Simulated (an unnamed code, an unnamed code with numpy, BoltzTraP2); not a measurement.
# BN: deformation potentials from strained cells, part 2 of 2

Aim: how do the band edges of BN move and split under small strains? The cell was relaxed beforehand at this level; its volume lies 29.4 % over that of the starting entry.

unnamed code; DFT PBE, scalar-relativistic, plane waves, PAW.

So far. Step 5 (Strained cell: uniform, -0.5 %): The pressure is 2.87 GPa. Step 5 (Strained cell: uniform, -0.5 %): The run ends at a pressure of 2.87 GPa.

The database entry behind the starting cell differs from later determinations by our own check (about 0.3 % short, minor phase), so it need not match the best structure at ambient conditions.

## (8) Strained cell: along z, +0.5 %

A stretch along z gives the potentials and stresses for that axis.

The cell differs from the one that the last finished run ended in (a 2.500 → 2.512 Å, c 8.495 → 8.537 Å; other edges change by under 0.2 %).

input.yaml

```yaml
crystal:
  lattice:
    - [2.5121537751, 0.0, 0.0]
    - [-1.2560768875, 2.1755889874, 0.0]
    - [0.0, 0.0, 8.5371455245]
  atoms:
    - { symbol: B, position: [0.3333333333, 0.6666666667, 0.25] }
    - { symbol: B, position: [0.6666666667, 0.3333333333, 0.75] }
    - { symbol: "N", position: [0.3333333333, 0.6666666667, 0.75] }
    - { symbol: "N", position: [0.6666666667, 0.3333333333, 0.25] }
kpoints:
  mp_grid: { grid: [9, 9, 2] }
hamiltonian:
  xc: pbe
scf:
  occupations: { method: gaussian, width: 0.01 }
  n_extra_bands: 8
output:
  forces: true
  stress: true
  eigenvalues: true
  eigenstates:
    kpoints:
      - [0.0, 0.0, 0.0]
      - [0.499146578, 0.499146578, 0.0]
      - [-0.001706844, -0.499146578, 0.0]
      - [0.499146578, 0.001706844, 0.0]
      - [0.333333333, 0.333333333, 0.5]
      - [0.333333333, 0.333333333, 0.5]
  write_potential: true
  volumetric_format: npy
```

The run is started by

```
> dft run input.yaml --threads 2 --pin off --max-ram 5120MiB --backend cpu --events-out ev --progress --plain --runs-dir out
```

Numbers of over 12 decimals in the logs are rounded to 6 here.

Log:

```text
[...]
Crystal: 4 atoms, lattice volume = 46.659 Å³
Basis set: ecut = 420 eV, 899 PW (Γ), exchange–correlation on 36×36×120 points (8 copies of the dense FFT grid, shifted against one another)
Bands: 16, of which v1, the nominal top of the filled ones, is band 8 counted from 1 (7 counted from 0)
Symmetry: 24 space group operations
[...]
k-points: 24 of 162
[...]
k-point 0: bands = [... 4 lower, 1.0189, 1.0189, 1.0194, 1.0194, 6.7203, 9.9165, 12.1652, 13.9001, ... 4 higher]
  k-point 1: bands = [... 4 lower, 1.0186, 1.0186, 1.0186, 1.0186, 7.9268, 7.9268, 13.8194, 13.8194, ... 4 higher]
  k-point 2: bands = [... 4 lower, 0.0606, 0.0657, 0.5819, 0.5840, 7.1355, 10.1176, 12.5262, 13.7435, ... 4 higher]
  k-point 23: bands = [... 4 lower, -4.7846, -4.7846, 2.3670, 2.3670, 7.0269, 7.0269, 14.5398, 14.5398, ... 4 higher]
[key lines of the parts left out:]
SCF converged after 6 iterations
Free energy (F): -1084.861399 eV
Fermi energy:    4.543658 eV
P = ⅓ Tr σ = 0.0012 GPa (0.012 kbar)
```

Run time: 0.9 s. Hardware: 2 threads of Arm Neoverse V1, shared host; peak memory 0.28 GiB.

From the run's Fermi level; bands 1 to 8 are filled. Levels at the listed points:

```tsv
k1	k2	k3	band 6 (eV)	band 7 (eV)	band 8 (eV)	band 9 (eV)	band 10 (eV)	band 11 (eV)
0	0	0	-3.525	-3.524	-3.524	2.177	5.373	7.622
0.4991	0.4991	0	-6.298	-3.174	-2.975	2.43	2.811	7.265
-0.0017	-0.4991	0	-6.298	-3.174	-2.975	2.43	2.811	7.265
0.4991	0.0017	0	-6.298	-3.174	-2.975	2.43	2.811	7.265
0.3333	0.3333	0.5	-9.328	-2.177	-2.177	2.483	2.483	9.996
0.3333	0.3333	0.5	-9.328	-2.177	-2.177	2.483	2.483	9.996
```

At this level the gap is 4.35 eV on the k-mesh of the self-consistent run, which can miss the band edges.

## (9) Strained cell: along z, -0.5 %

The same strain reversed: the difference of the two runs gives the linear term.

The cell differs from the one that the last finished run ended in (c 8.537 → 8.452 Å).

Edit input.yaml of step 8 so:

```diff
@@ -4,3 +4,3 @@
     - [-1.2560768875, 2.1755889874, 0.0]
-    - [0.0, 0.0, 8.5371455245]
+    - [0.0, 0.0, 8.4521988028]
   atoms:
```

Log:

```text
[...]
Crystal: 4 atoms, lattice volume = 46.195 Å³
Basis set: ecut = 420 eV, 887 PW (Γ), exchange–correlation on 36×36×120 points (8 copies of the dense FFT grid, shifted against one another)
Bands: 16, of which v1, the nominal top of the filled ones, is band 8 counted from 1 (7 counted from 0)
Symmetry: 24 space group operations
[...]
k-points: 24 of 162
[...]
k-point 0: bands = [... 4 lower, 1.1009, 1.1009, 1.1019, 1.1019, 6.8216, 10.0909, 12.3638, 13.9820, ... 4 higher]
  k-point 1: bands = [... 4 lower, 1.1008, 1.1008, 1.1008, 1.1008, 8.0628, 8.0628, 13.9788, 13.9788, ... 4 higher]
  k-point 2: bands = [... 4 lower, 0.1428, 0.1479, 0.6640, 0.6665, 7.2372, 10.2830, 12.7110, 13.8283, ... 4 higher]
  k-point 23: bands = [... 4 lower, -4.7024, -4.7024, 2.4490, 2.4490, 7.1083, 7.1083, 14.6147, 14.6147, ... 4 higher]
[key lines of the parts left out:]
SCF converged after 6 iterations
Free energy (F): -1084.861056 eV
Fermi energy:    4.635280 eV
P = ⅓ Tr σ = 0.0147 GPa (0.147 kbar)
```

Run time: 0.9 s. Hardware: 2 threads; peak memory 0.27 GiB; 1.6 s of CPU time.

From the run's Fermi level; bands 1 to 8 are filled. Levels at the listed points:

```tsv
k1	k2	k3	band 6 (eV)	band 7 (eV)	band 8 (eV)	band 9 (eV)	band 10 (eV)	band 11 (eV)
0	0	0	-3.534	-3.533	-3.533	2.186	5.456	7.729
0.4991	0.4991	0	-6.306	-3.192	-2.977	2.41	2.814	7.252
-0.0017	-0.4991	0	-6.306	-3.192	-2.977	2.41	2.814	7.252
0.4991	0.0017	0	-6.306	-3.192	-2.977	2.41	2.814	7.252
0.3333	0.3333	0.5	-9.338	-2.186	-2.186	2.473	2.473	9.979
0.3333	0.3333	0.5	-9.338	-2.186	-2.186	2.473	2.473	9.979
```

The run ends at a pressure of 0.01 GPa.

## (10) Deformation potentials

Levels of different cells share no zero. Differences between bands need none; single edges are taken against the potential at the nuclei.

This step: DFT PBE, scalar-relativistic, plane waves, PAW (unnamed code with numpy post-processing).

Numbers from this step:

```
conduction volume potential             : 3.53 eV, from the electrostatic potential at the nuclei
valence volume potential                : 3.473 eV, from the electrostatic potential at the nuclei
longitudinal constants                  : 681.2, 681.2, 4.2 GPa, along x, y and z of the run's Cartesian frame, ions relaxed
modulus for uniform scaling (Voigt)     : 185.9 GPa
bulk modulus                            : 4.1 GPa
volume deformation potential of the gap : 0.057 eV, dE_gap/dlnV
```

Central differences at +-0.005; hydro per unit volume strain; mean over a degenerate set; potential at the nuclei: smooth potential under a Gaussian of 0.2 Å, mean over atoms; neither reference gives absolute potentials. Deformation, by row:

```tsv
strain	band	point	kx (Å⁻¹)	ky (Å⁻¹)	kz (Å⁻¹)	dE/d(strain), from the electrostatic potential at the nuclei (eV)	the same from the deepest semicore band (eV)	lowest branch less the mean (eV)	highest branch less the mean (eV)
hydro	conduction	Γ	0	0	0	3.53	-	-	-
hydro	conduction	M	-1.253	0.718	0	1.821	-	-	-
hydro	conduction	H	-1.667	0	-0.37	0.908	-	0	0
hydro	valence	H	-1.667	0	-0.37	3.473	-	0	0
xx	conduction	Γ	0	0	0	6.247	-	-	-
xx	conduction	M	-1.253	0.718	0	-0.021	-	-	-
xx	conduction	M	-0.004	-1.444	0	6.734	-	-	-
xx	conduction	H	-1.667	0	-0.37	1.325	-	0	0
xx	valence	H	-1.667	0	-0.37	5.203	-	0	0
zz	conduction	Γ	0	0	0	-1.895	-	-	-
zz	conduction	M	-1.253	0.718	0	0.999	-	-	-
zz	conduction	H	-1.667	0	-0.37	0.089	-	0	0
zz	valence	H	-1.667	0	-0.37	0.03	-	0	0
```

One per cent more volume, by uniform scaling, moves the gap of 4.36 eV by +1 meV.

## (11) Summary of results

| Quantity | Value |
| --- | --- |
| conduction volume potential | 3.53 eV, from the electrostatic potential at the nuclei |
| valence volume potential | 3.473 eV, from the electrostatic potential at the nuclei |
| longitudinal constants | 681.2, 681.2, 4.2 GPa, along x, y and z of the run's Cartesian frame, ions relaxed |
| modulus for uniform scaling (Voigt) | 185.9 GPa |
| bulk modulus | 4.1 GPa |
| volume deformation potential of the gap | 0.057 eV, dE_gap/dlnV |

The gap changes by 0.06 eV per unit of uniform volume strain; no pressure coefficient is given, since the simple scheme used here fails for monoclinic and triclinic cells, for very soft cells and where levels near the edge can cross. The gap hardly moves with uniform scaling of the cell. Differences between bands need no reference. Shifts of a single edge depend on the reference, and the one used here is not absolute. Heavy hole masses rest on level differences of a few meV, which the changing plane-wave count disturbs at this cutoff; they can be off by a quarter.

[Launcher and loader lines and one remark on files are left out of these logs.]

[Logs are printed without paths, hosts, clocks, repeated set-up lines and the standing remarks that a program may print on its own settings, such as how far it seeks lower states.]

[Hosts, paths, dates, database ids (printed as entryN), source tags and the programs' standing remarks are cut or masked in the printed files.]
